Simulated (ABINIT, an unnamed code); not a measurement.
# NaHO (P2_1/m): G0W0 on several meshes in ABINIT, part 2 of 2

How does the mesh move the gap of NaHO (P2_1/m)?

ABINIT 10.8.3; LDA and many-body steps on it, plane waves. Known limits of the many-body steps: not at the basis limit; coarse k mesh.

So far. Step 4 (4×4×2): The gap on the mesh goes from 2.93 eV to 5.83 eV, a correction of +2.89 eV. Step 5 (Empty states on the mesh, 2×2×2 mesh, 98 bands): On this mesh the gap is 2.933 eV.

## 7. 2×2×2

This step: G0W0 on LDA, plane waves, norm-conserving pseudopotentials.

run.abi reads:

```
acell 3*1.0 Angstrom
rprim 
  3.377892849400 0.000000000000 0.000000000000
  0.000000000000 3.372063600000 0.000000000000
  -1.555168605400 0.000000000000 5.386956247000
ntypat 3
znucl 11 1 8
natom 6
typat 1 1 2 2 3 3
xred 
  0.667027160000 0.250000000000 0.818371550000
  0.332972840000 0.750000000000 0.181628450000
  0.959471820000 0.250000000000 0.419055050000
  0.040528180000 0.750000000000 0.580944950000
  0.146226840000 0.750000000000 0.759474810000
  0.853773160000 0.250000000000 0.240525190000
pp_dirpath "pseudos"
pseudos "Na.upf, H.upf, O.upf"
ecut 38
ngkpt 2 2 2
nshiftk 1
shiftk 0 0 0
kptopt 1
chksymbreak 0
istwfk *1
occopt 1
irdwfk 1
optdriver 4
nband 90
gwcalctyp 0
ecutsigx 38
symsigma 1
nkptgw 1
kptgw 
  0.0000000000 0.0000000000 0.0000000000
bdgw 
  15 18
ecuteps 5.2
irdscr 1
ppmodel 1
indata_prefix "in"
outdata_prefix "out"
tmpdata_prefix "tmp"
```

Launch:

```sh
OMP_NUM_THREADS=1 mpirun -n 4 abinit run.abi > log
```

Numbers of over 12 decimals in the logs are rounded to 6 here.

Log:

```text
.Version 10.8.3 of ABINIT. v10.8.2 released Aug 2026.

 Symmetries : space group P2_1/m (# 11); Bravais mP (primitive monocl.)
[... echo of the input left out ...]
== DATASET  1 ==================================================================
-   mpi_nproc: 4, omp_nthreads: 1 (-1 if OMP is not activated)

--- !DatasetInfo
iteration_state: {dtset: 1, }
dimensions: {natom: 6, nkpt: 8, mband: 90, nsppol: 1, nspinor: 1, nspden: 1, mpw: 4652, }
cutoff_energies: {ecut:  38.0, pawecutdg:  -1.0, }
electrons: {nelect:   3.20000000E+01, charge:   0.00000000E+00, occopt:   1.00000000E+00, tsmear:   1.00000000E-02, }

 SIGMA: Calculation of the GW corrections

 Based on a program developped by R.W. Godby, V. Olevano, G. Onida, and L. Reining.
 Incorporated in ABINIT by V. Olevano, G.-M. Rignanese, and M. Torrent.
.Using double precision arithmetic ; gwpc =  8

[... cell and pseudopotentials left out ...]
--------------------------------------------------------------------------------

 ==== K-mesh for the wavefunctions ====
 Number of points in the irreducible wedge :     8
[... list of points left out ...]
 Together with  4 symmetry operations and time-reversal symmetry
 yields     8 points in the full Brillouin Zone.

 ==== Q-mesh for screening function ====
 Number of points in the irreducible wedge :     8
[... list of points left out ...]
 Together with  4 symmetry operations and time-reversal symmetry
 yields     8 points in the full Brillouin Zone.

 vcoul_init : cutoff-mode = AUXILIARY_FUNCTION
 q-points for optical limit:   1
     1)      0.000010    0.000020    0.000030
 setmesh: FFT mesh size selected  =    36x   36x   60
          total number of points  =        77760

 Number of electrons calculated from density =   32.0000; Expected =   32.0000
[...]
number of k-points in IBZ                           8
 number of q-points in IBZ                           8
 number of symmetry operations                       4
 number of k-points in BZ                            8
 number of q-points in BZ                            8
 number of frequencies for dSigma/dE                 9
 frequency step for dSigma/dE [eV]                0.25
 number of omega for Sigma on real axis              0
 max omega for Sigma on real axis  [eV]           0.00
 zcut for avoiding poles [eV]                     0.10

 EPSILON^-1 parameters (SCR file):
 dimension of the eps^-1 matrix on file            239
 dimension of the eps^-1 matrix used               239
 number of plane-waves for wavefunctions          4635
 number of bands                                    90
 number of q-points in IBZ                           8
 number of frequencies                               2
 number of real frequencies                          1
 number of imag frequencies                          1

 matrix elements of self-energy operator (all in [eV])

 Perturbative Calculation

--- !SelfEnergy_ee
iteration_state: {dtset: 1, }
kpoint     : [   0.000,    0.000,    0.000, ]
spin       : 1
KS_gap     :    2.933
QP_gap     :    5.784
Delta_QP_KS:    2.851
data: !SigmaeeData |
     Band     E0 <VxcDFT>   SigX SigC(E0)      Z dSigC/dE  Sig(E)    E-E0       E
       15  -0.566 -18.968 -24.584   4.200   0.780  -0.282 -20.073  -1.105  -1.671
       16  -0.356 -19.270 -24.794   4.192   0.804  -0.244 -20.340  -1.071  -1.426
       17   2.577 -10.230  -5.424  -2.764   0.872  -0.147  -8.450   1.780   4.357
       18   8.167  -9.700  -4.208  -3.112   0.869  -0.150  -7.631   2.069  10.236

== END DATASET(S) ==============================================================
================================================================================

 -outvars: echo values of variables after computation  --------
           etotal      0.0000000000E+00
            nband          90
             nkpt           8
          spgroup          11
 [... the other variables as echoed above ...]

 Calculation completed.
```

Numbers from this step:

```yaml
g0w0_gap_on_the_points_computed: 5.783 eV
starting_gap_on_the_mesh: 2.933 eV
k_of_the_valence_top: 0, 0, 0
k_of_the_conduction_bottom: 0, 0, 0
z_at_the_valence_top: 0.804
z_at_the_conduction_bottom: 0.872
least_direct_g0w0_gap_on_the_computed_points: 5.783 eV
```

Against G0W0 in ABINIT (4×4×2 mesh, 90 bands, screening to 141.5 eV, Godby-Needs plasmon pole), the gap moves by −0.043 eV.

## 8. Empty states on the mesh, 4×4×4 mesh, 98 bands

This step: DFT, LDA, plane waves, norm-conserving pseudopotentials.

run.abi: that of step 7 with these lines changed.

```diff
@@ -19,3 +19,3 @@
 ecut 38
-ngkpt 2 2 2
+ngkpt 4 4 4
 nshiftk 1
@@ -24,18 +24,10 @@
 chksymbreak 0
+iscf -2
+irdden 1
 istwfk *1
-occopt 1
-irdwfk 1
-optdriver 4
-nband 90
-gwcalctyp 0
-ecutsigx 38
-symsigma 1
-nkptgw 1
-kptgw 
-  0.0000000000 0.0000000000 0.0000000000
-bdgw 
-  15 18
-ecuteps 5.2
-irdscr 1
-ppmodel 1
+nband 98
+nbdbuf 8
+tolwfr 1e-09
+nstep 60
+prtvol 0
 indata_prefix "in"
```

Log:

```text
.Version 10.8.3 of ABINIT. v10.8.2 released Aug 2026.

 Symmetries : space group P2_1/m (# 11); Bravais mP (primitive monocl.)
[... echo of the input left out ...]
== DATASET  1 ==================================================================
-   mpi_nproc: 4, omp_nthreads: 1 (-1 if OMP is not activated)

--- !DatasetInfo
iteration_state: {dtset: 1, }
dimensions: {natom: 6, nkpt: 30, mband: 98, nsppol: 1, nspinor: 1, nspden: 1, mpw: 4656, }
cutoff_energies: {ecut:  38.0, pawecutdg:  -1.0, }
[...]
2.11747    2.15508    2.15884    2.16396    2.19960    2.20744    2.21121    2.25753
   2.26017    2.29380    2.29538    2.30562    2.32612    2.33371    2.34552    2.37994
   2.38354    2.38815
 prteigrs : prtvol=0 or 1, do not print more k-points.

== END DATASET(S) ==============================================================
================================================================================

 -outvars: echo values of variables after computation  --------
            nband          98
             nkpt          30
          spgroup          11
 [... the other variables as echoed above ...]

 Calculation completed.
```

This step gave:

| Property | Result |
| --- | --- |
| gap | 2.933 eV |
| k of the valence top | 0, 0, 0 |
| k of the conduction bottom | 0, 0, 0 |
| least direct gap | 2.933 eV |
| k points computed | 30 |
| lowest point of the top converged band, above the valence top | 60.2553 eV |

On this mesh the gap is 2.933 eV.

## 9. Screening, 4×4×4 mesh, 90 bands, screening to 141.5 eV

This step: RPA screening on LDA, plane waves, norm-conserving pseudopotentials.

run.abi: that of step 8 with these lines changed.

```diff
@@ -24,10 +24,11 @@
 chksymbreak 0
-iscf -2
-irdden 1
 istwfk *1
-nband 98
-nbdbuf 8
-tolwfr 1e-09
-nstep 60
-prtvol 0
+occopt 1
+irdwfk 1
+optdriver 3
+nband 90
+ecuteps 5.2
+inclvkb 2
+awtr 1
+symchi 1
 indata_prefix "in"
```

Log:

```text
.Version 10.8.3 of ABINIT. v10.8.2 released Aug 2026.

 Symmetries : space group P2_1/m (# 11); Bravais mP (primitive monocl.)
[... echo of the input left out ...]
== DATASET  1 ==================================================================
-   mpi_nproc: 4, omp_nthreads: 1 (-1 if OMP is not activated)

--- !DatasetInfo
iteration_state: {dtset: 1, }
dimensions: {natom: 6, nkpt: 30, mband: 90, nsppol: 1, nspinor: 1, nspden: 1, mpw: 4656, }
cutoff_energies: {ecut:  38.0, pawecutdg:  -1.0, }
[...]
--------------------------------------------------------------------------------
[... chi0 elements left out ...]
 For q-point:  0.000010 0.000020 0.000030
  dielectric constant =   2.3923
  dielectric constant without local fields =   2.6358

  Average fulfillment of the sum rule on Im[epsilon] for q-point    1 :     47.27  [%]
[... wings left out ...]
  q-point number  2        q = ( 0.250000, 0.000000, 0.000000) [r.l.u.]
--------------------------------------------------------------------------------
[... chi0 elements left out ...]
  Average fulfillment of the sum rule on Im[epsilon] for q-point    2 :     55.54  [%]

 [... 28 further q-points ...]
```

This step gave:

```
ε∞ with local fields, on this mesh, along the program's q direction : 2.392
the same without local fields                                       : 2.636
plasma frequency                                                    : 26.82 eV
plane waves in the screening matrix                                 : 239
```

## 10. 4×4×4

This step: G0W0 on LDA, plane waves, norm-conserving pseudopotentials.

run.abi: that of step 9 with these lines changed.

```diff
@@ -27,8 +27,15 @@
 irdwfk 1
-optdriver 3
+optdriver 4
 nband 90
+gwcalctyp 0
+ecutsigx 38
+symsigma 1
+nkptgw 1
+kptgw 
+  0.0000000000 0.0000000000 0.0000000000
+bdgw 
+  15 18
 ecuteps 5.2
-inclvkb 2
-awtr 1
-symchi 1
+irdscr 1
+ppmodel 1
 indata_prefix "in"
```

Log:

```text
.Version 10.8.3 of ABINIT. v10.8.2 released Aug 2026.

 Symmetries : space group P2_1/m (# 11); Bravais mP (primitive monocl.)
[... echo of the input left out ...]
== DATASET  1 ==================================================================
-   mpi_nproc: 4, omp_nthreads: 1 (-1 if OMP is not activated)

--- !DatasetInfo
iteration_state: {dtset: 1, }
dimensions: {natom: 6, nkpt: 30, mband: 90, nsppol: 1, nspinor: 1, nspden: 1, mpw: 4656, }
cutoff_energies: {ecut:  38.0, pawecutdg:  -1.0, }
[...]
16  -0.356 -19.231 -25.097   4.189   0.792  -0.263 -20.559  -1.329  -1.684
       17   2.577 -10.275  -5.751  -2.704   0.869  -0.151  -8.694   1.581   4.158
       18   8.167  -9.751  -4.419  -3.120   0.875  -0.143  -7.816   1.935  10.102

== END DATASET(S) ==============================================================
================================================================================

 -outvars: echo values of variables after computation  --------
           etotal      0.0000000000E+00
            nband          90
             nkpt          30
          spgroup          11
 [... the other variables as echoed above ...]

 Calculation completed.
```

This step gave:

```yaml
g0w0_gap_on_the_points_computed: 5.842 eV
starting_gap_on_the_mesh: 2.933 eV
k_of_the_valence_top: 0, 0, 0
k_of_the_conduction_bottom: 0, 0, 0
least_direct_g0w0_gap_on_the_computed_points: 5.842 eV
```

Against G0W0 in ABINIT (4×4×2 mesh, 90 bands, screening to 141.5 eV, Godby-Needs plasmon pole), the gap moves by +0.016 eV.

## 11. The runs together

| run | mesh | bands | screening cutoff (eV) | DFT gap (eV) | gap on the mesh (eV) | direct (eV) | ε∞ used |
| --- | --- | --- | --- | --- | --- | --- | --- |
| 4×4×2 | 4×4×2 | 90 | 141.5 | 2.933 | 5.826 | 5.826 | 2.39 |
| 2×2×2 | 2×2×2 | 90 | 141.5 | 2.933 | 5.783 | 5.783 | 2.75 |
| 4×4×4 | 4×4×4 | 90 | 141.5 | 2.933 | 5.842 | 5.842 | 2.39 |

## 12. Summary of results

```
4×4×2        : 5.826 eV
2×2×2        : 5.783 eV
4×4×4        : 5.842 eV
known limits : not at the basis limit; coarse k mesh
```

**Reading.** 2×2×2: −0.043 eV against 4×4×2. 4×4×4: +0.016 eV against 4×4×2. Bands and cutoff are finite, so the gap is not at the basis limit. The miss can reach some tenths of an eV and take either sign; the mesh is an error of its own. In the G0W0 runs levels were corrected at 1 k point alone, so a gap called «on the mesh» is the least over those, and an edge elsewhere would be missed. The 4×4×2 mesh is coarse for this cell, which bears on the long-range parts of exchange and screening.

[Paths, hosts, dates, memory and timing lines, banners, echoed tables and standing remarks are left out of the program output.]

[Logs are printed without paths, hosts, clocks, repeated set-up lines and the standing remarks that a program may print on its own settings, such as how far it seeks lower states.]

[Runs of the session that timed out or met a known fault of the program may be left out.]

[Hosts, paths, dates, database ids (printed as entryN), source tags and the programs' standing remarks are cut or masked in the printed files.]

[G0W0 gaps are taken among the corrected bands and points alone; a level outside them can change the order at an edge.]

[Where the unnamed code stands beside ABINIT at settings called matched, ABINIT's density can come from a denser mesh and the files from another edition; pairs whose starting gaps differed by over 0.03 eV were left out, so agreement reads better than it is.]
